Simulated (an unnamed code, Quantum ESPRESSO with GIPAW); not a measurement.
# CaClF (Rorisite): from the crystal structure to its NMR spectrum

Aim: the magnetic shielding tensor of every site in CaClF (Rorisite) and the field gradients at its nuclei.

Method: DFT, PBEsol, plane-wave PAW (pslibrary 1.0.0 recipes), scalar-relativistic, GIPAW; a patched development version of the program, in Quantum ESPRESSO with GIPAW 8.0dev (patched build).

### 1. Starting point

The structure is tetragonal, space group P4/nmm (No. 129). The conventional cell has a = 3.894 Å, b = 3.894 Å, c = 6.818 Å, α = 90.00°, β = 90.00°, γ = 90.00°. Ca has 4 F at 2.35 Å and 5 Cl at 2.97 to 3.08 Å nearest. Cl has 5 Ca at 2.97 to 3.08 Å nearest. Nearest to F lie 4 Ca at 2.35 Å. Farther neighbours and most contacts between anions are not listed.

The cell is an entry of the Crystallography Open Database; it need not be the form that is stable at ambient conditions.

This structure had its atoms relaxed beforehand (DFT, PBEsol, plane-wave PAW (pslibrary 1.0.0 recipes), Quantum ESPRESSO with GIPAW), starting from the database entry, since shieldings follow bond lengths closely.

### 2. The SCF step

The shielding is a linear response of the occupied states, which this run provides. It is converged far beyond what an energy needs, since the response uses the wavefunctions themselves. No empty states are asked for: the response is solved without them. The mesh has a spacing of 0.41 Å⁻¹ at most. The PAW files were made with ld1.x from the pslibrary 1.0.0 recipes, with GIPAW reconstruction switched on (the recipe of F slightly mended, as the packaged one fails to give a sound file).

The input, scf.in:

```
&control
  calculation = 'scf'
  prefix = 'x'
  outdir = './tmp/'
  pseudo_dir = './'
/
&system
  ibrav = 0
  nat = 6
  ntyp = 3
  ecutwfc = 55
  ecutrho = 330
  nbnd = 24
/
&electrons
  conv_thr = 1.0d-10
  mixing_beta = 0.7
  electron_maxstep = 100
/
ATOMIC_SPECIES
  Ca 40.078 Ca.pbesol-spn-kjpaw_psl.1.0.0-gipaw.UPF
  Cl 35.450 Cl.pbesol-n-kjpaw_psl.1.0.0-gipaw.UPF
  F 18.998 F.pbesol-n-kjpaw_psl.1.0.0-gipaw.UPF
CELL_PARAMETERS angstrom
  3.89400000 0.00000000 0.00000000
  0.00000000 3.89400000 0.00000000
  0.00000000 0.00000000 6.81800000
ATOMIC_POSITIONS crystal
  Ca 0.00000000 0.50000000 0.80691816
  Ca 0.50000000 0.00000000 0.19308184
  Cl 0.00000000 0.50000000 0.35537848
  Cl 0.50000000 0.00000000 0.64462152
  F 0.50000000 0.50000000 0.00000000
  F 0.00000000 0.00000000 0.00000000
K_POINTS automatic
  4 4 3 0 0 0
```

Started as:

```sh
mpirun -np 4 pw.x -nk 4 -in scf.in > scf.out
```

The program printed:

```text
using ibrav=0 with symmetry is DISCOURAGED, use correct ibrav instead

     bravais-lattice index     =            0
     lattice parameter (alat)  =       7.3586  a.u.
     unit-cell volume          =     697.6627 (a.u.)^3
     number of atoms/cell      =            6
     number of atomic types    =            3
     number of electrons       =        48.00
     number of Kohn-Sham states=           24
     kinetic-energy cutoff     =      55.0000  Ry
     charge density cutoff     =     330.0000  Ry
     scf convergence threshold =      1.0E-10
     mixing beta               =       0.7000
     number of iterations used =            8  plain     mixing
     Exchange-correlation= SLA-PW-PSX-PSC
                           (   1   4  10   8   0   0   0)
[...]
Ca               10.00    40.07800     Ca( 1.00)
     Cl                7.00    35.45000     Cl( 1.00)
     F                 7.00    18.99800     F ( 1.00)

     16 Sym. Ops., with inversion, found ( 8 have fractional translation)
[...]
number of k points=    12
[...]
Dense  grid:    70651 G-vectors     FFT dimensions: (  48,  48,  75)

     Smooth grid:    38473 G-vectors     FFT dimensions: (  36,  36,  64)

     Check: negative core charge=   -0.000002

     Initial potential from superposition of free atoms

     starting charge      47.9908, renormalised to      48.0000
     Starting wfcs are   32 randomized atomic wfcs

     Self-consistent Calculation

     iteration #  1     ecut=    55.00 Ry     beta= 0.70
     Davidson diagonalization with overlap
     ethr =  1.00E-02,  avg # of iterations =  1.5

     total energy              =    -537.62937122 Ry
     estimated scf accuracy    <       0.52289363 Ry

     iteration #  2     ecut=    55.00 Ry     beta= 0.70
     Davidson diagonalization with overlap
     ethr =  1.09E-03,  avg # of iterations =  6.2

     total energy              =    -537.88623940 Ry
     estimated scf accuracy    <       0.77929796 Ry

     iteration #  3     ecut=    55.00 Ry     beta= 0.70
     Davidson diagonalization with overlap
     ethr =  1.09E-03,  avg # of iterations =  4.5

     total energy              =    -538.01008456 Ry
     estimated scf accuracy    <       0.02459826 Ry

[...]
total energy              =    -538.03802658 Ry
[...]
iteration # 20     ecut=    55.00 Ry     beta= 0.70
     Davidson diagonalization with overlap
     ethr =  4.55E-13,  avg # of iterations =  5.1

     total energy              =    -538.03802658 Ry
     estimated scf accuracy    <          1.0E-10 Ry

     iteration # 21     ecut=    55.00 Ry     beta= 0.70
     Davidson diagonalization with overlap
     ethr =  2.10E-13,  avg # of iterations =  3.1

     End of self-consistent calculation
     [one-electron energies left out]

!    total energy              =    -538.03802658 Ry
     total all-electron energy =     -4960.920190 Ry
     estimated scf accuracy    <          8.5E-11 Ry

     The total energy is the sum of the following terms:
     one-electron contribution =    -120.18108409 Ry
     hartree contribution      =      84.58203071 Ry
     xc contribution           =     -64.64103725 Ry
     ewald contribution        =    -211.30687946 Ry
     one-center paw contrib.   =    -226.49105649 Ry

     convergence has been achieved in  21 iterations
[...]
JOB DONE.
```

It converged in 21 cycles to an estimated accuracy of 9e-11 Ry, on 12 irreducible k-points.

### 3. Shieldings

The job finds the current that a weak uniform field induces (applied as a long wave, q_gipaw) and the field that this current makes at each nucleus. On atoms with p or d valence electrons much of the paramagnetic part arises close to the nucleus, where the PAW partial waves rebuild the true states. pawproj makes the reconstruction use the PAW data sets' own projectors.

The input, nmr.in:

```
&inputgipaw
  job = 'nmr'
  prefix = 'x'
  tmp_dir = './tmp/'
  restart_mode = 'from_scratch'
  verbosity = 'low'
  q_gipaw = 0.01
  spline_ps = .true.
  conv_threshold = 1.0d-11
  use_nmr_macroscopic_shape = .false.
  pawproj(1) = .true.
  pawproj(2) = .true.
  pawproj(3) = .true.
/
```

Started as:

```sh
mpirun -np 4 gipaw.x -in nmr.in > nmr.out
```

The program printed:

```text
[banner, memory and clock lines left out]
[a note of our patched build left out]

     Parallelizing q-star over 1 images

     IMPORTANT: XC functional enforced from input :
     Exchange-correlation= PBESOL
                           (   1   4  10   8   0   0   0)
     Any further DFT definition will be discarded
     Please, verify this is what you really want

     Check: negative core charge=   -0.000002
[...]
projs nearly linearly dependent: l=0  n1,n2= 1, 2  s=  0.99168239
[...]
alpha_pv=     75.6208 eV

     spline_ps is .false., expect some extrapolation errors

     q-space interpolation up to    66.00 Rydberg

     GIPAW job: nmr
     NMR macroscopic correction: no
[...]
Computing the magnetic susceptibility     isolve=0    ethr=  0.1000E-10
     Starting from scratch
     k-point #    1 of    12      pool #  1
[...]
End of magnetic susceptibility calculation

     f-sum rule (1st term):
           -47.5243          0.0000          0.0000
             0.0000        -47.5243          0.0000
             0.0000          0.0000        -47.5103

     f-sum rule (2nd term):
            -1.5795          0.0000          0.0000
             0.0000         -1.5795          0.0000
             0.0000          0.0000         -1.5761

     f-sum rule (should be   -49.0823):
           -49.1038          0.0000          0.0000
             0.0000        -49.1038          0.0000
             0.0000          0.0000        -49.0864

[... susceptibilities left out ...]
     Contributions to the NMR chemical shifts: -------------------------------

     Macroscopic shape contribution in ppm:                    0.00
             0.0000          0.0000          0.0000
             0.0000          0.0000          0.0000
             0.0000          0.0000          0.0000

     Core contribution in ppm:

     Atom  1  Ca  pos: (  0.000000  0.500000  1.412832)  core sigma:        1264.01
     Atom  2  Ca  pos: (  0.500000  0.000000  0.338067)  core sigma:        1264.01
     Atom  3  Cl  pos: (  0.000000  0.500000  0.622232)  core sigma:        1049.87
     Atom  4  Cl  pos: (  0.500000  0.000000  1.128667)  core sigma:        1049.87
     Atom  5  F   pos: (  0.500000  0.500000  0.000000)  core sigma:         305.83
     Atom  6  F   pos: (  0.000000  0.000000  0.000000)  core sigma:         305.83

     Bare contribution in ppm:

     Atom  1  Ca  pos: (  0.000000  0.500000  1.412832)  bare sigma:         102.14
[...]
Atom  2  Ca  pos: (  0.500000  0.000000  0.338067)  bare sigma:         102.14
[...]
Atom  3  Cl  pos: (  0.000000  0.500000  0.622232)  bare sigma:          62.75
[...]
Atom  4  Cl  pos: (  0.500000  0.000000  1.128667)  bare sigma:          62.75
[...]
Atom  5  F   pos: (  0.500000  0.500000  0.000000)  bare sigma:          64.92
[...]
Atom  6  F   pos: (  0.000000  0.000000  0.000000)  bare sigma:          64.92
[...]
Diamagnetic contribution in ppm:

     Atom  1  Ca  pos: (  0.000000  0.500000  1.412832)  dia sigma:          -3.48
[...]
Atom  2  Ca  pos: (  0.500000  0.000000  0.338067)  dia sigma:          -3.48
[...]
Atom  3  Cl  pos: (  0.000000  0.500000  0.622232)  dia sigma:          -7.96
[...]
Atom  4  Cl  pos: (  0.500000  0.000000  1.128667)  dia sigma:          -7.96
[...]
Atom  5  F   pos: (  0.500000  0.500000  0.000000)  dia sigma:          43.17
[...]
Atom  6  F   pos: (  0.000000  0.000000  0.000000)  dia sigma:          43.17
[...]
Paramagnetic contribution in ppm:

     Atom  1  Ca  pos: (  0.000000  0.500000  1.412832)  para sigma:        -515.48
[...]
Atom  2  Ca  pos: (  0.500000  0.000000  0.338067)  para sigma:        -515.48
[...]
Atom  3  Cl  pos: (  0.000000  0.500000  0.622232)  para sigma:        -510.49
[...]
Atom  4  Cl  pos: (  0.500000  0.000000  1.128667)  para sigma:        -510.49
[...]
Atom  5  F   pos: (  0.500000  0.500000  0.000000)  para sigma:          68.74
[...]
Atom  6  F   pos: (  0.000000  0.000000  0.000000)  para sigma:          68.74
[...]
Paramagnetic US occ-occ contribution in ppm:

     Atom  1  Ca  pos: (  0.000000  0.500000  1.412832)  para_oo sigma:          -1.60
[...]
Atom  2  Ca  pos: (  0.500000  0.000000  0.338067)  para_oo sigma:          -1.60
[...]
Atom  3  Cl  pos: (  0.000000  0.500000  0.622232)  para_oo sigma:           0.47
[...]
Atom  4  Cl  pos: (  0.500000  0.000000  1.128667)  para_oo sigma:           0.47
[...]
Atom  5  F   pos: (  0.500000  0.500000  0.000000)  para_oo sigma:           1.22
[...]
Atom  6  F   pos: (  0.000000  0.000000  0.000000)  para_oo sigma:           1.22
[...]
Paramagnetic US L_R Q_R contribution in ppm:

     Atom  1  Ca  pos: (  0.000000  0.500000  1.412832)  para_lq sigma:         271.37
[...]
Atom  2  Ca  pos: (  0.500000  0.000000  0.338067)  para_lq sigma:         271.37
[...]
Atom  3  Cl  pos: (  0.000000  0.500000  0.622232)  para_lq sigma:         151.20
[...]
Atom  4  Cl  pos: (  0.500000  0.000000  1.128667)  para_lq sigma:         151.20
[...]
Atom  5  F   pos: (  0.500000  0.500000  0.000000)  para_lq sigma:        -314.10
[...]
Atom  6  F   pos: (  0.000000  0.000000  0.000000)  para_lq sigma:        -314.10
[...]
Total NMR chemical shifts in ppm: ---------------------------------------
     (adopting the Simpson convention for anisotropy and asymmetry)-----------

     Atom  1  Ca  pos: (  0.000000  0.500000  1.412832)  Total sigma:        1116.96
          1125.4048         -0.0000         -0.0000
             0.0000       1125.4048          0.0000
            -0.0000         -0.0000       1100.0679

     Ca      1    anisotropy:    -25.34    eta:    0.0000
[...]
Atom  2  Ca  pos: (  0.500000  0.000000  0.338067)  Total sigma:        1116.96
[... its tensor is left out ...]
     Atom  3  Cl  pos: (  0.000000  0.500000  0.622232)  Total sigma:         745.85
           749.0149          0.0000          0.0000
             0.0000        749.0149         -0.0000
            -0.0000         -0.0000        739.5109

     Cl      3    anisotropy:     -9.50    eta:    0.0000
[...]
Atom  4  Cl  pos: (  0.500000  0.000000  1.128667)  Total sigma:         745.85
[... its tensor is left out ...]
     Atom  5  F   pos: (  0.500000  0.500000  0.000000)  Total sigma:         169.77
           156.1592         -0.0000          0.0000
            -0.0000        156.1592         -0.0000
             0.0000         -0.0000        197.0048

     F       5    anisotropy:     40.85    eta:    0.0000
[...]
Atom  6  F   pos: (  0.000000  0.000000  0.000000)  Total sigma:         169.77
[... its tensor is left out ...]
```

The f-sum rule is met to 0.022 of 49.1 (0.04 %). Converged shieldings require that this miss be small, but a small miss does not prove them.

From the symmetric part of each tensor, with principal values σ11 ≤ σ22 ≤ σ33: σ_iso is their mean, the span is σ33 − σ11 and the skew 3(σ_iso − σ22)/span. (gipaw.x prints an anisotropy in another convention.)

| site | atom no. | atoms in cell | σ_iso (ppm) | span (ppm) | skew |
| --- | --- | --- | --- | --- | --- |
| Ca | 1 | 2 | 1117 | 25 | -1.00 |
| Cl | 3 | 2 | 745.8 | 9.5 | -1.00 |
| F | 5 | 2 | 169.8 | 40.8 | 1.00 |

The macroscopic shape term is switched off. For a spherical sample the valence susceptibility of this run would add about 10 ppm to every site, a rough estimate, since the susceptibility converges slowly and lacks part of the PAW terms. Differences within the crystal don't depend on it, but shieldings of different compounds can't be compared to better than a few ppm without it.

An axis of order three or more runs through Ca, Cl and F, so two principal values coincide and the skew is ±1. In this run the largest span is that of F (site symmetry -4m2), with principal values 156.2, 156.2 and 197.0 ppm.

How the isotropic values are made up (ppm). The core part is that of the free atom's core; bare is the current of the smooth valence states; the last two are what the PAW spheres add to the diamagnetic and the paramagnetic current:

| site | core | bare | reconstruction, dia | reconstruction, para |
| --- | --- | --- | --- | --- |
| Ca | 1264.0 | 102.1 | -3.5 | -245.7 |
| Cl | 1049.9 | 62.7 | -8.0 | -358.8 |
| F | 305.8 | 64.9 | 43.2 | -244.1 |

### 4. Field gradients

43Ca and 35Cl have a quadrupole moment, which couples to the field gradient and broadens the lines. The gradient is a property of the ground-state density and needs no response; it is taken from a second code that counts the whole PAW charge. C_Q = eQV_zz/h, with Q = -0.0408 barn for 43Ca, -0.08112 barn for 35Cl.

This step: DFT, PBEsol, plane-wave PAW, default files (PAW set soft_2), scalar-relativistic, field gradients (unnamed code), on the same atoms.

The input, input.yaml:

```yaml
crystal:
  lattice:
    - [3.894, 0.0, 0.0]
    - [0.0, 3.894, 0.0]
    - [0.0, 0.0, 6.818]
  atoms:
    - { symbol: Ca, position: [0.0, 0.5, 0.8069181627] }
    - { symbol: Ca, position: [0.5, 0.0, 0.1930818373] }
    - { symbol: Cl, position: [0.0, 0.5, 0.355378478] }
    - { symbol: Cl, position: [0.5, 0.0, 0.644621522] }
    - { symbol: F, position: [0.5, 0.5, 0.0] }
    - { symbol: F, position: [0.0, 0.0, 0.0] }
kpoints:
  mp_grid: { grid: [5, 5, 3] }
scf:
  occupations: { method: fixed }
hamiltonian:
  xc: pbesol
  pseudopotentials: { kind: paw, frozen_core: stored }
output:
  forces: false
  stress: false
  efg: { quadrupole_moments_barn: { Ca: -0.0408, Cl: -0.08112 } }
```

Started as:

```sh
dft run input.yaml --threads 4 --pin off --max-ram 8192MiB --backend cpu --events-out ev --progress --plain --runs-dir out
```

The program printed:

```text
[... set-up, SCF cycles and energies left out ...]
--- PAW observables at the nuclei: V_zz in 10²¹ V/m², potentials from the cell's mean, atoms counted from 1 ---
  atom   1  Ca V_zz =    +0.658390   η = 0.0000   by run symmetry: allowed   C_q = -0.6495 MHz
  atom   2  Ca V_zz =    +0.658390   η = 0.0000   by run symmetry: allowed   C_q = -0.6495 MHz
  atom   3  Cl V_zz =    -1.918437   η = 0.0000   by run symmetry: allowed   C_q = +3.7630 MHz
  atom   4  Cl V_zz =    -1.918437   η = 0.0000   by run symmetry: allowed   C_q = +3.7630 MHz
  atom   5  F  V_zz =    +0.466896   η = 0.0000   by run symmetry: allowed
  atom   6  F  V_zz =    +0.466896   η = 0.0000   by run symmetry: allowed
[the lines on potentials at the nuclei are left out]
```

Elapsed: 1.7 s, on 4 threads; peak memory 0.37 GiB.

Among nuclei of half-integer spin the second-order effect is largest for 35Cl on Cl (spin 3/2, C_Q 3.76 MHz): at 9.4 T it moves the centre of gravity of the MAS line by -230 ppm from δ_iso, and by a quarter of that at twice the field, by δ_Q = −(3/40)(C_Q/ν0)²(1 + η²/3)[I(I+1) − 3/4]/[I²(2I−1)²] × 10⁶ ppm with ν0 = 39.3 MHz.

### 5. From shieldings to shifts

A shielding is counted from the bare nucleus and a shift from a reference compound, with the opposite sign. A fitted line does better than one reference, as its slope takes up part of the functional's error.

To turn shieldings into shifts, lines fitted to measured solids are used. 19F bound to cations with low empty d or f shells (Ca, Sc, Ti, La and kin; for O also their heavier kin), which semilocal functionals deshield too much: δ = (44.2 − σ) / 1.409, zero at CFCl3, fitted to 5 measured values, from CaF2, LaF3 and ScF3, with a scatter of 5.3 ppm r.m.s., on σ without the shape term; 43Ca: δ = (1116 − σ) / 1.218, zero at aqueous Ca2+, fitted to 5 measured values, from CaCl2, CaCrO4, Ca(OH)2, CaSO4·2H2O and CaO, with a scatter of 6.0 ppm r.m.s., with σ taken with the shape term of a sphere (10.1 ppm here). Kinds of site that fitted badly were split off after the misses were seen, so the scatter is that of the points kept.

Covalently bonded atoms count as neighbours within 1.18 times the sum of their radii. Otherwise a cation's neighbours lie within 1.2 times its shortest bond (1.3 for large cations, each anion's radius taken off where they differ), and an anion's are the cations that count it.

| site | atom no. | atoms in cell | surroundings | bonds (Å) | δ_iso (ppm) | C_Q (MHz) | η_Q |
| --- | --- | --- | --- | --- | --- | --- | --- |
| Ca | 1 | 2 | CaF4Cl5 | 2.35 to 3.08 | -9 | -0.65 | 0.00 |
| Cl | 3 | 2 | bound to Ca5 | 2.97 to 3.08 | - | 3.76 | 0.00 |
| F | 5 | 2 | bound to Ca4 | 2.350 | -89.1 | - | - |

Simulated spectrum: 19F MAS at 25 kHz, 18.8 T (753.5 MHz), lines broadened by 2 ppm; rigid lattice, with dipolar and J couplings left out. Its lines over 1.5 % of the strongest:

| δ (ppm) | area |
| --- | --- |
| -55.9 | 0.02 |
| -89.1 | 1.00 |
| -122.3 | 0.02 |

Spinning sidebands lie 33.2 ppm apart.

(Part 1 of 2 ends here.)

[Banner, clock, file and message-heading lines were taken out of the pw.x and gipaw.x logs.]

[Logs are printed without paths, hosts, clocks, repeated set-up lines and the standing remarks that a program may print on its own settings, such as how far it seeks lower states.]

[Hosts, paths, dates, database ids (printed as entryN), source tags and the programs' standing remarks are cut or masked in the printed files.]

[Where no reference line passes its bar on scatter, no shift is given, so a measured shift of this compound may stand uncompared.]
